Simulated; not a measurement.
# Charge state +1 of H_i (4-fold void) in MgS (F-43m)

One charge state (+1) of a hydrogen interstitial in MgS (F-43m), run in a cell of 32 host atoms with 1 H put in.

Method: plane-wave PAW DFT, PBEsol; relaxation and single points of a defect supercell at fixed charge in a uniform background.

## 1. Starting point

The cell holds 33 atoms: 16 Mg, 16 S and 1 H. Its edges and angles: a = 9.789 Å, b = 9.789 Å, c = 9.789 Å, α = 109.5°, β = 109.5°, γ = 109.5°. It derives from MgS (space group F-43m). Nearest the centre at fractional (0.250, 0.250, 0.250): H33 at 0.00 Å, Mg7 at 2.45 Å, Mg10 at 2.45 Å, Mg6 at 2.45 Å, Mg1 at 2.45 Å, S23 at 2.83 Å, S18 at 2.83 Å, S27 at 2.83 Å. The cell carries charge +1.

The host's dielectric constants go in as inputs: 4.14 for the electrons alone, 6.69 with the ions, from a response run on this crystal (DFPT, PBEsol) at that run's own cell.

The cell's shortest repeat is 9.8 Å.

## 2. Relaxation, PBEsol

Random displacements of about 0.03 Å break the site symmetry at the start, so that the relaxation can reach a distorted minimum if there is one. Forces are taken at the zone centre alone. The cell holds 1 electron fewer than the neutral one, with a uniform background that keeps it neutral on the whole.

Input file qp1.relax_smeared/input.yaml:

```yaml
crystal:
  lattice:
    - [-5.6515324, 5.6515324, -5.6515324]
    - [5.6515324, 5.6515324, 5.6515324]
    - [5.6515324, -5.6515324, -5.6515324]
  atoms:
    - { symbol: Mg, position: [0.0, 0.0, 0.0] }
    - { symbol: Mg, position: [0.0, 0.25, 0.75] }
    - { symbol: Mg, position: [0.0, 0.5, 0.5] }
    - { symbol: Mg, position: [0.0, 0.75, 0.25] }
    - { symbol: Mg, position: [0.25, 0.0, 0.75] }
    - { symbol: Mg, position: [0.25, 0.25, 0.5] }
    - { symbol: Mg, position: [0.25, 0.5, 0.25] }
    - { symbol: Mg, position: [0.25, 0.75, 0.0] }
    - { symbol: Mg, position: [0.5, 0.0, 0.5] }
    - { symbol: Mg, position: [0.5, 0.25, 0.25] }
    - { symbol: Mg, position: [0.5, 0.5, 0.0] }
    - { symbol: Mg, position: [0.5, 0.75, 0.75] }
    - { symbol: Mg, position: [0.75, 0.0, 0.25] }
    - { symbol: Mg, position: [0.75, 0.25, 0.0] }
    - { symbol: Mg, position: [0.75, 0.5, 0.75] }
    - { symbol: Mg, position: [0.75, 0.75, 0.5] }
    - { symbol: S, position: [0.0, 0.0, 0.25] }
    - { symbol: S, position: [0.0, 0.25, 0.0] }
    - { symbol: S, position: [0.0, 0.5, 0.75] }
    - { symbol: S, position: [0.0, 0.75, 0.5] }
    - { symbol: S, position: [0.25, 0.0, 0.0] }
    - { symbol: S, position: [0.25, 0.25, 0.75] }
    - { symbol: S, position: [0.25, 0.5, 0.5] }
    - { symbol: S, position: [0.25, 0.75, 0.25] }
    - { symbol: S, position: [0.5, 0.0, 0.75] }
    - { symbol: S, position: [0.5, 0.25, 0.5] }
    - { symbol: S, position: [0.5, 0.5, 0.25] }
    - { symbol: S, position: [0.5, 0.75, 0.0] }
    - { symbol: S, position: [0.75, 0.0, 0.5] }
    - { symbol: S, position: [0.75, 0.25, 0.25] }
    - { symbol: S, position: [0.75, 0.5, 0.0] }
    - { symbol: S, position: [0.75, 0.75, 0.75] }
  supercell: [1, 1, 1]
  defects: [{ interstitial: { symbol: H, position: [0.25, 0.250001, 0.25] } }]
total_charge: 1
basis:
  ecutwfc: 420
  xc_grid: 2
hamiltonian:
  xc: pbesol
kpoints:
  mp_grid: { grid: [1, 1, 1] }
scf:
  occupations: { method: fermi_dirac, width: 0.01 }
  max_iter: 100
output:
  forces: true
  charged_corrections: { epsilon: 4.14, static_epsilon: 6.69 }
relax:
  f_tol: 0.01
  max_steps: 80
  random_displacement: { amplitude: 0.03, seed: 7 }
checkpoint:
  write: "../qp1.relax_smeared.run"
  compress: false
  write_wavefunctions: true
  write_every: 100000
```

On the command line:

```sh
dft run input.yaml --threads 4 --pin off --max-ram 7536MiB --backend cpu --events-out ev --progress --plain --runs-dir out
```

Numbers of over 12 decimals in the logs are rounded to 6 here.

Output:

```text
[... repeated set-up lines and file paths are left out, and long positions are rounded to six places ...]
Engine: dft, x86_64-unknown-linux-gnu
Pseudopotentials: kind: paw
Pseudopotential: Mg, paw, valence charge 10, recommended cutoff 420 eV (normal), Mg.paw
Pseudopotential: S, paw, valence charge 6, recommended cutoff 420 eV (normal), S.paw
Pseudopotential: H, paw, valence charge 1, recommended cutoff 420 eV (normal), H.paw
Functional definition: PBEsol
  exchange = pbesol_x
  correlation = pbesol_c
Crystal: 33 atoms, lattice volume = 722.036 Å³
Basis set: ecut = 420 eV, 14171 PW (Γ), exchange–correlation on 144×144×144 points (8 copies of the dense FFT grid, shifted against one another)
Bands: 161, of which v1, the nominal top of the filled ones, is band 128 counted from 1 (127 counted from 0)
Symmetry: 1 space group operations
k-points: 1
Non-local potential: Mg, projectors of the file, l = 0: 3, l = 1: 2, l = 2: 1
Non-local potential: S, projectors of the file, l = 0: 2, l = 1: 2, l = 2: 2
Non-local potential: H, projectors of the file, l = 0: 2, l = 1: 1
PAW form: soft (Blöchl's): semilocal exchange-correlation on the pseudo side does not see the compensation charge
PAW frozen core: Mg, regenerated for the run's functional, and the local potential with it (the file was generated under x = pbe(κ = 0.804, μ = 0.219515), c = pbe(β = 0.066725))
PAW frozen core: S, regenerated for the run's functional, and the local potential with it (the file was generated under x = pbe(κ = 0.804, μ = 0.219515), c = pbe(β = 0.066725))
PAW one-centre angular grid: Mg, 110 points (default); XC on 64 Gauss nodes
PAW one-centre angular grid: S, 110 points (default); XC on 64 Gauss nodes
PAW one-centre angular grid: H, 110 points (default); XC on 64 Gauss nodes
Initial density: superposition of atomic densities (neutral atoms scaled as one to the charged cell's electrons: chi_scale 0, normalization atom), corrected by the library's trained network
Initial wavefunctions: pseudopotential atomic-orbital guess
Functional: x = pbesol(κ = 0.804, μ = 0.123457), c = pbesol(β = 0.046)
SCF iter   1: F=—  HF=-44813.744340 eV  |F-HF|=—  |Δ(HF+E_count)|=         —  Δρ=1.88e-2  dr2=5.94e0  ethr=1.77e-3  ⟨swp⟩=6.0  Hψ=697  notcnv=0  defer=2
preconditioner: auto → Resta (q_TF=auto, 2.295 Å⁻¹)  ε∞=3.6  [insulator: Δε(μ)=1.500 eV  Ē_g=9.675 eV  σ=0.010 eV  W_gap=1.00  n_scr=140 (ndim 8)  ℏωp=15.6 eV  f_vac=0.020  D(μ)=0.00/eV (n_scr^D=0)  ε∞_Penn≈3.6]
SCF iter   2: F=—  HF=-44812.192998 eV  |F-HF|=—  |Δ(HF+E_count)|=    1.55e0  Δρ=6.52e-3  dr2=6.72e-1  ethr=1.77e-3  ⟨swp⟩=3.0  Hψ=244  notcnv=0  defer=28
SCF iter   3: F=—  HF=-44812.387707 eV  |F-HF|=—  |Δ(HF+E_count)|=   1.95e-1  Δρ=1.93e-2  dr2=6.38e0  ethr=2.63e-4  ⟨swp⟩=3.0  Hψ=240  notcnv=0  defer=28  recentre
SCF iter   4: F=—  HF=-44812.208995 eV  |F-HF|=—  |Δ(HF+E_count)|=   1.79e-1  Δρ=6.88e-3  dr2=8.78e-1  ethr=2.63e-4  ⟨swp⟩=3.0  Hψ=187  notcnv=0  defer=28
SCF iter   5: F=—  HF=-44812.087790 eV  |F-HF|=—  |Δ(HF+E_count)|=   1.21e-1  Δρ=4.81e-3  dr2=4.55e-1  ethr=2.63e-4  ⟨swp⟩=2.0  Hψ=191  notcnv=0  defer=28
SCF iter   6: F=—  HF=-44812.049404 eV  |F-HF|=—  |Δ(HF+E_count)|=   3.84e-2  Δρ=4.09e-3  dr2=3.15e-1  ethr=1.78e-4  ⟨swp⟩=2.0  Hψ=134  notcnv=0  defer=28
SCF iter   7: F=—  HF=-44812.021410 eV  |F-HF|=—  |Δ(HF+E_count)|=   2.80e-2  Δρ=9.51e-4  dr2=1.32e-2  ethr=1.23e-4  ⟨swp⟩=2.0  Hψ=134  notcnv=0  defer=28
SCF iter   8: F=—  HF=-44812.022904 eV  |F-HF|=—  |Δ(HF+E_count)|=   1.49e-3  Δρ=2.06e-3  dr2=7.81e-2  ethr=5.17e-6  ⟨swp⟩=2.0  Hψ=189  notcnv=0  defer=28
SCF iter   9: F=—  HF=-44812.022050 eV  |F-HF|=—  |Δ(HF+E_count)|=   8.54e-4  Δρ=2.29e-3  dr2=9.62e-2  ethr=5.17e-6  ⟨swp⟩=2.0  Hψ=152  notcnv=0  defer=28
SCF iter  10: F=—  HF=-44812.021822 eV  |F-HF|=—  |Δ(HF+E_count)|=   2.29e-4  Δρ=1.64e-3  dr2=4.76e-2  ethr=5.17e-6  ⟨swp⟩=2.0  Hψ=134  notcnv=0  defer=28
SCF iter  11: F=—  HF=-44812.021255 eV  |F-HF|=—  |Δ(HF+E_count)|=   5.66e-4  Δρ=1.26e-3  dr2=2.83e-2  ethr=5.17e-6  ⟨swp⟩=1.0  Hψ=133  notcnv=0  defer=28
SCF iter  12: F=—  HF=-44812.020635 eV  |F-HF|=—  |Δ(HF+E_count)|=   6.20e-4  Δρ=2.67e-4  dr2=1.26e-3  ethr=5.17e-6  ⟨swp⟩=1.0  Hψ=133  notcnv=0  defer=28
SCF iter  13: F=—  HF=-44812.021127 eV  |F-HF|=—  |Δ(HF+E_count)|=   4.92e-4  Δρ=6.39e-5  dr2=7.03e-5  ethr=4.92e-7  ⟨swp⟩=1.0  Hψ=133  notcnv=0  defer=28
SCF iter  14: F=—  HF=-44812.021127 eV  |F-HF|=—  |Δ(HF+E_count)|=   4.82e-7  Δρ=4.49e-5  dr2=3.82e-5  ethr=2.74e-8  ⟨swp⟩=1.0  Hψ=133  notcnv=0  defer=28
SCF iter  15: F=—  HF=-44812.021126 eV  |F-HF|=—  |Δ(HF+E_count)|=   6.38e-7  Δρ=1.24e-5  dr2=2.97e-6  ethr=1.49e-8  ⟨swp⟩=1.0  Hψ=133  notcnv=0  defer=28
SCF iter  16: F=-44812.021126 eV  HF=-44812.021126 eV  |F-HF|=2.13e-8  |Δ(HF+E_count)|=   4.71e-8  Δρ=1.52e-6  dr2=3.63e-8  ethr=9.77e-10  ⟨swp⟩=3.0  Hψ=294  notcnv=0
SCF 1 converged in 16 iterations: F = -44812.021126 eV  dr2 = 3.63e-8
  greatest PAW one-centre occupation: 1.000 electrons in one spin orbital (limit 2), on the Mg atom at site 7 (counted from 0), in its partial waves of l = 0
relax step   1: F+E_penalty+E_count = -44812.02112580 eV  Δ(F+E_penalty+E_count) = +0.000e0 eV  max|allowed force component| = 4.957e-1 eV/Å  Δτ_max = 0.0000 Å  (16 SCF iters, dr2 threshold 2.50e-6 eV, accepted)
[... the SCF cycles and remarks between the steps are left out from here to the last step ...]
relax step   2: F+E_penalty+E_count = -44812.24304671 eV  Δ(F+E_penalty+E_count) = -2.219e-1 eV  max|allowed force component| = 5.055e-1 eV/Å  Δτ_max = 0.1450 Å  (8 SCF iters, dr2 threshold 1.54e-5 eV, accepted)
relax step   3: F+E_penalty+E_count = -44812.47139637 eV  Δ(F+E_penalty+E_count) = -2.283e-1 eV  max|allowed force component| = 9.363e-1 eV/Å  Δτ_max = 0.1969 Å  (6 SCF iters, dr2 threshold 1.60e-5 eV, accepted)
relax step   4: F+E_penalty+E_count = -44812.72511786 eV  Δ(F+E_penalty+E_count) = -2.537e-1 eV  max|allowed force component| = 1.432e0 eV/Å  Δτ_max = 0.1950 Å  (5 SCF iters, dr2 threshold 1.00e-4 eV, accepted)
relax step   5: F+E_penalty+E_count = -44813.08645160 eV  Δ(F+E_penalty+E_count) = -3.613e-1 eV  max|allowed force component| = 2.006e0 eV/Å  Δτ_max = 0.1916 Å  (5 SCF iters, dr2 threshold 1.00e-4 eV, accepted)
relax step   6: F+E_penalty+E_count = -44813.64444845 eV  Δ(F+E_penalty+E_count) = -5.580e-1 eV  max|allowed force component| = 2.389e0 eV/Å  Δτ_max = 0.1957 Å  (5 SCF iters, dr2 threshold 1.00e-4 eV, accepted)
[...]
relax step  19: F+E_penalty+E_count = -44814.95157241 eV  Δ(F+E_penalty+E_count) = -4.650e-4 eV  max|allowed force component| = 1.356e-2 eV/Å  Δτ_max = 0.0476 Å  (5 SCF iters, accepted)
relax step  20: F+E_penalty+E_count = -44814.95142689 eV  Δ(F+E_penalty+E_count) = +1.455e-4 eV  max|allowed force component| = 4.268e-2 eV/Å  Δτ_max = 0.0488 Å  (5 SCF iters, dr2 threshold 1.02e-7 eV, rejected (line search))
relax step  21: F+E_penalty+E_count = -44814.95172795 eV  Δ(F+E_penalty+E_count) = -1.555e-4 eV  max|allowed force component| = 1.501e-3 eV/Å  Δτ_max = 0.0198 Å  (5 SCF iters, accepted)
SCF iter   1: F=—  HF=-44814.951300 eV  |F-HF|=—  |Δ(HF+E_count)|=         —  Δρ=3.58e-4  dr2=4.55e-4  ethr=1.80e-6  ⟨swp⟩=6.0  Hψ=439  notcnv=0  defer=28
SCF iter   2: F=—  HF=-44814.951266 eV  |F-HF|=—  |Δ(HF+E_count)|=   3.43e-5  Δρ=1.90e-4  dr2=1.32e-4  ethr=1.78e-7  ⟨swp⟩=2.0  Hψ=187  notcnv=0  defer=28
SCF iter   3: F=—  HF=-44814.951303 eV  |F-HF|=—  |Δ(HF+E_count)|=   3.72e-5  Δρ=1.52e-5  dr2=2.28e-6  ethr=5.15e-8  ⟨swp⟩=2.0  Hψ=223  notcnv=0  defer=28
SCF iter   4: F=—  HF=-44814.951738 eV  |F-HF|=—  |Δ(HF+E_count)|=   4.35e-4  Δρ=5.54e-6  dr2=3.11e-7  ethr=8.91e-10  ⟨swp⟩=2.0  Hψ=197  notcnv=0  defer=28
SCF iter   5: F=-44814.951738 eV  HF=-44814.951738 eV  |F-HF|=3.59e-9  |Δ(HF+E_count)|=   9.45e-8  Δρ=1.06e-6  dr2=1.39e-8  ethr=3.91e-11  ⟨swp⟩=5.0  Hψ=486  notcnv=0
SCF 22 converged in 5 iterations: F = -44814.951738 eV  dr2 = 1.39e-8
relax step  22: F+E_penalty+E_count = -44814.95173841 eV  Δ(F+E_penalty+E_count) = -1.046e-5 eV  max|allowed force component| = 4.668e-3 eV/Å  Δτ_max = 0.0198 Å  (5 SCF iters, accepted)
NSCF: frozen V_eff on 1 k-points
the band table was solved once a step of the walk had ended and its energy, with any forces and stress, was formed, with the checks that follow a solve (694 applications of the Hamiltonian). They found nothing against the state; [...]
SCF converged after 5 iterations
Free energy (F): -44814.951738 eV
Harris-Foulkes:  -44814.951738 eV  (|F-HF|=3.59e-9)
Internal energy: -44814.951738 eV  (E = F + TS)
E sigma→0 (E₀):  -44814.951738 eV
Fermi energy:    4.793793 eV
--- Per-component energies (eV) ---
  E_band       = -5887.458654
  E_kinetic    = 2951.393270
  E_local      = -30161.927555  (includes V_loc(G=0)·N_el)
  E_nonlocal   = 1991.161409
  E_hartree    = 10925.365551
  E_xc         = -2011.655915
  E_vxc        = -2012.485677  (∫ρ·V_xc dr)
  E_paw        = -13846.726528  (= ΣΔE_a)
  E_vpaw       = -506.329938  (= ΣTr[D̂ρ^β])
  E_aug_tail   = -0.001106  (compensation charges beyond the density's cutoff)
  E_ewald      = -14664.493848
  E_core_change = 1.932985  (= ΣΔE_core)
  E_smearing   = -0.000000  (= −TS)
  E_closure    = -0.000000  (closes the sum)
  E_deformation_potential = 10.574905  (in the stress; not in F)
  Σ components = -44814.951738   (vs F -44814.951738, Δ=0.00e0)
--- Forces (eV/Å), atoms counted from 1 ---
  atom   1  Mg     0.00093940     0.00245099     0.00103623
  atom   2  Mg     0.00138971    -0.00234810    -0.00264646
  atom   3  Mg    -0.00006378    -0.00000218    -0.00042986
  atom   4  Mg    -0.00035226     0.00018731     0.00008190
  atom   5  Mg     0.00006142    -0.00009676     0.00022763
  atom   6  Mg    -0.00005454     0.00011032     0.00007931
  atom   7  Mg    -0.00169154    -0.00244652     0.00197179
  atom   8  Mg    -0.00002715    -0.00051326    -0.00006473
  atom   9  Mg     0.00002561     0.00001909    -0.00001486
  atom  10  Mg     0.00037640    -0.00066673    -0.00023015
  atom  11  Mg    -0.00005420     0.00029065     0.00039832
  atom  12  Mg     0.00009670     0.00017320     0.00055737
  atom  13  Mg     0.00014571     0.00006607    -0.00028974
  atom  14  Mg    -0.00168389     0.00152026    -0.00174469
  atom  15  Mg    -0.00035799    -0.00018044    -0.00027391
  atom  16  Mg     0.00017303     0.00021710     0.00014754
  atom  17  S     -0.00014114    -0.00041154     0.00052217
  atom  18  S     -0.00149127     0.00387335    -0.00061522
  atom  19  S      0.00044040    -0.00037742     0.00013711
  atom  20  S     -0.00045811    -0.00010368     0.00001394
  atom  21  S     -0.00112557    -0.00017473    -0.00107930
  atom  22  S     -0.00116192     0.00141202    -0.00000591
  atom  23  S      0.00038080     0.00012086     0.00023912
  atom  24  S      0.00020787    -0.00040527     0.00003968
  atom  25  S      0.00013793    -0.00006363     0.00009866
  atom  26  S     -0.00012309     0.00021311    -0.00021619
  atom  27  S     -0.00008022     0.00187986    -0.00167032
  atom  28  S     -0.00015869     0.00023784    -0.00025115
  atom  29  S      0.00005373    -0.00003104     0.00018739
  atom  30  S      0.00035008     0.00007374     0.00043387
  atom  31  S      0.00058229    -0.00005014     0.00025666
  atom  32  S      0.00024217    -0.00028860    -0.00030982
  atom  33  H      0.00340035    -0.00466695     0.00339459
  max |Σ_I F_I| component: 2.17e-5 eV/Å
--- Charged-cell corrections in eV (Makov–Payne, q = +1.000 e, ε = 6.690) ---
  F (periodic)     = -44814.951738  (uncorrected; the corrections below are reported, never added to it)
  E_corr1          = +0.346505  (monopole, q²α_M/2εL)
  F Makov-Payne    = -44814.605234  (F + E_corr1; no measured alignment; for a localised charge, not one spread in a band: unchecked)
  no potential alignment in this run, which stands beside a crystal: run the host's input off dft write-host-input, and read the two finished runs by dft place-levels (neither reads a slab, a wire or a sheet, whose cell leaves a vacuum)
--- Band table (eV) ---
  k-point 0: bands = ["-70.7592", "-70.3523", "-70.3514", "-70.3498", [... 153 left out ...] "10.0023", "10.0027", "10.2175", "10.7640"]
--- Relaxed structure (22 steps of the walk, 19 accepted, 0 SCFs on fresh bases) ---
  F+E_penalty+E_count = -44814.95173841 eV   max|allowed force component| = 4.668e-3 eV/Å
  atoms:
    - { symbol: Mg, position: [0.000186, -0.020172, 0.008468] }
    - { symbol: Mg, position: [4.0955020231547845e-6, 0.250090, 0.738068] }
    - { symbol: Mg, position: [0.003561, 0.503783, 0.510424] }
    - { symbol: Mg, position: [0.003564, 0.752124, 0.262103] }
    - { symbol: Mg, position: [0.249641, -0.003714, 0.754638] }
    - { symbol: Mg, position: [0.252986, 0.250112, 0.508577] }
    - { symbol: Mg, position: [0.270427, 0.520419, 0.278801] }
    - { symbol: Mg, position: [0.252981, 0.750175, 0.008418] }
    - { symbol: Mg, position: [0.501515, 0.001746, 0.506377] }
    - { symbol: Mg, position: [0.503471, 0.250088, 0.262219] }
    - { symbol: Mg, position: [0.503440, 0.503910, 0.008443] }
    - { symbol: Mg, position: [0.501586, 0.748111, 0.760113] }
    - { symbol: Mg, position: [0.749910, -0.003569, 0.256746] }
    - { symbol: Mg, position: [0.712524, 0.250139, 0.008381] }
    - { symbol: Mg, position: [0.749886, 0.498493, 0.754742] }
    - { symbol: Mg, position: [0.752863, 0.750004, 0.508317] }
    - { symbol: S, position: [0.001422, 0.000190, 0.260962] }
    - { symbol: S, position: [0.034072, 0.250055, 0.008464] }
    - { symbol: S, position: [0.001360, 0.502611, 0.758467] }
    - { symbol: S, position: [0.000981, 0.749772, 0.508086] }
    - { symbol: S, position: [0.255254, 0.001386, 0.008440] }
    - { symbol: S, position: [0.255149, 0.250095, 0.759786] }
    - { symbol: S, position: [0.251338, 0.500049, 0.510925] }
    - { symbol: S, position: [0.251295, 0.752502, 0.258342] }
    - { symbol: S, position: [0.501506, -0.003255, 0.755048] }
    - { symbol: S, position: [0.501329, 0.250116, 0.508769] }
    - { symbol: S, position: [0.503859, 0.498762, 0.257109] }
    - { symbol: S, position: [0.501340, 0.750439, 0.008431] }
    - { symbol: S, position: [0.748831, -0.002424, 0.505936] }
    - { symbol: S, position: [0.754902, 0.250104, 0.261743] }
    - { symbol: S, position: [0.754853, 0.503497, 0.008407] }
    - { symbol: S, position: [0.748918, 0.747729, 0.755944] }
    - { symbol: H, position: [0.174751, 0.250553, 0.008284] }
```

Wall time 30 s (4 threads of AMD EPYC 9R14 (Zen 4), shared host); peak memory 0.84 GiB.

Relaxation path:

```tsv
step	energy less that of the first step (eV)	largest force component (eV/Å)
1	0.0000	0.4957
2	-0.2219	0.5055
3	-0.4503	0.9363
4	-0.7040	1.4321
5	-1.0653	2.0062
6	-1.6233	2.3886
7	-2.1708	2.2837
8	-2.4292	3.7867
9	-2.7756	0.5463
10	-2.8150	0.4340
11	-2.8485	0.2453
12	-2.8751	0.2793
13	-2.9007	0.2152
14	-2.9212	0.0601
15	-2.9278	0.0185
16	-2.9240	0.2426
17	-2.9300	0.0182
18	-2.9298	0.0620
19	-2.9304	0.0136
20	-2.9303	0.0427
21	-2.9306	0.0015
22	-2.9306	0.0047
```

Relaxation steps 16, 18, 20 were tried and not accepted.

The atoms that moved most (Å, from the sites as typed, ahead of the random displacement, the mean shift of all atoms taken out):

```tsv
atom	dx	dy	dz	length
H33	-0.943	0.948	1.799	2.241
Mg14	0.254	-0.254	0.169	0.398
S18	-0.150	0.149	-0.236	0.317
Mg7	0.157	0.072	-0.159	0.235
Mg1	-0.073	-0.157	-0.159	0.235
Mg2	-0.072	0.072	0.072	0.125
Mg10	0.044	-0.045	-0.084	0.105
S30	0.034	-0.034	-0.089	0.101
```

The relaxed structure:

```xyz
33
Lattice="-5.6515 5.6515 -5.6515 5.6515 5.6515 5.6515 5.6515 -5.6515 -5.6515" Properties=species:S:1:pos:R:3 pbc="T T T"
Mg   -0.0672   -0.1608   -0.1629
Mg    5.5846   -2.7578   -2.7578
Mg    5.7117   -0.0174   -0.0577
Mg    5.7118    2.7895    2.7492
Mg    2.8330   -2.8750   -5.6967
Mg    2.8580   -0.0310   -2.8905
Mg    2.9885    2.8938   -0.1628
Mg    2.8575    5.6218    2.7623
Mg    0.0373   -0.0176   -5.6863
Mg    0.0499    2.7768   -2.9139
Mg    0.0504    5.6454   -0.0451
Mg    5.6890    2.7669   -2.9026
Mg   -2.8073    2.7670   -5.7093
Mg   -2.5658    5.3932   -2.6605
Mg    2.8447    2.7898   -5.6862
Mg    2.8566    5.6207   -2.8889
S     1.4679   -1.4657   -1.4818
S     1.2685    1.5579    1.1728
S     7.1193   -1.4383   -1.4537
S     7.1033    1.3714    1.3604
S    -1.3870    1.4027   -1.4824
S     4.2654   -1.4386   -4.3225
S     4.2931    1.3590   -1.4819
S     4.2926    4.2130    1.3726
S     1.4145   -1.4513   -7.1198
S     1.4556    1.3715   -4.2951
S     1.4243    4.2133   -1.4819
S     1.4554    7.0268    1.3601
S    -1.3864    1.3590   -7.1051
S    -1.3736    4.2006   -4.3321
S    -1.3730    7.0641   -1.4681
S     4.2655    4.1861   -4.2790
H     0.4752    2.3568    0.3816
```

The largest force component ends at 0.0047 eV/Å, within the tolerance of 0.01 eV/Å. The energy fell by 2.93 eV, counted from the randomly displaced start.

Neighbours of H33 at the end:

```tsv
atom	distance (Å)
S18	1.376
Mg2	2.625
Mg7	2.627
Mg1	2.632
S22	2.794
S27	2.796
S21	2.802
Mg11	3.343
Mg5	3.348
Mg10	3.349
```

Among the atoms that came to bonding distance: S18–H33 1.38 Å (from 2.83).

(Continued in part 2 of 2.)

[Logs are printed without paths, hosts, clocks, repeated set-up lines and the standing remarks that a program may print on its own settings, such as how far it seeks lower states.]

[Hosts, paths, dates, database ids (printed as entryN), source tags and the programs' standing remarks are cut or masked in the printed files.]

[A defect's name tells the site on which it was built; relaxed atoms can leave that site.]

[For some hosts the program warned that the k-mesh of the response run may be too coarse for force constants and the static dielectric constant; such warnings are not shown here.]
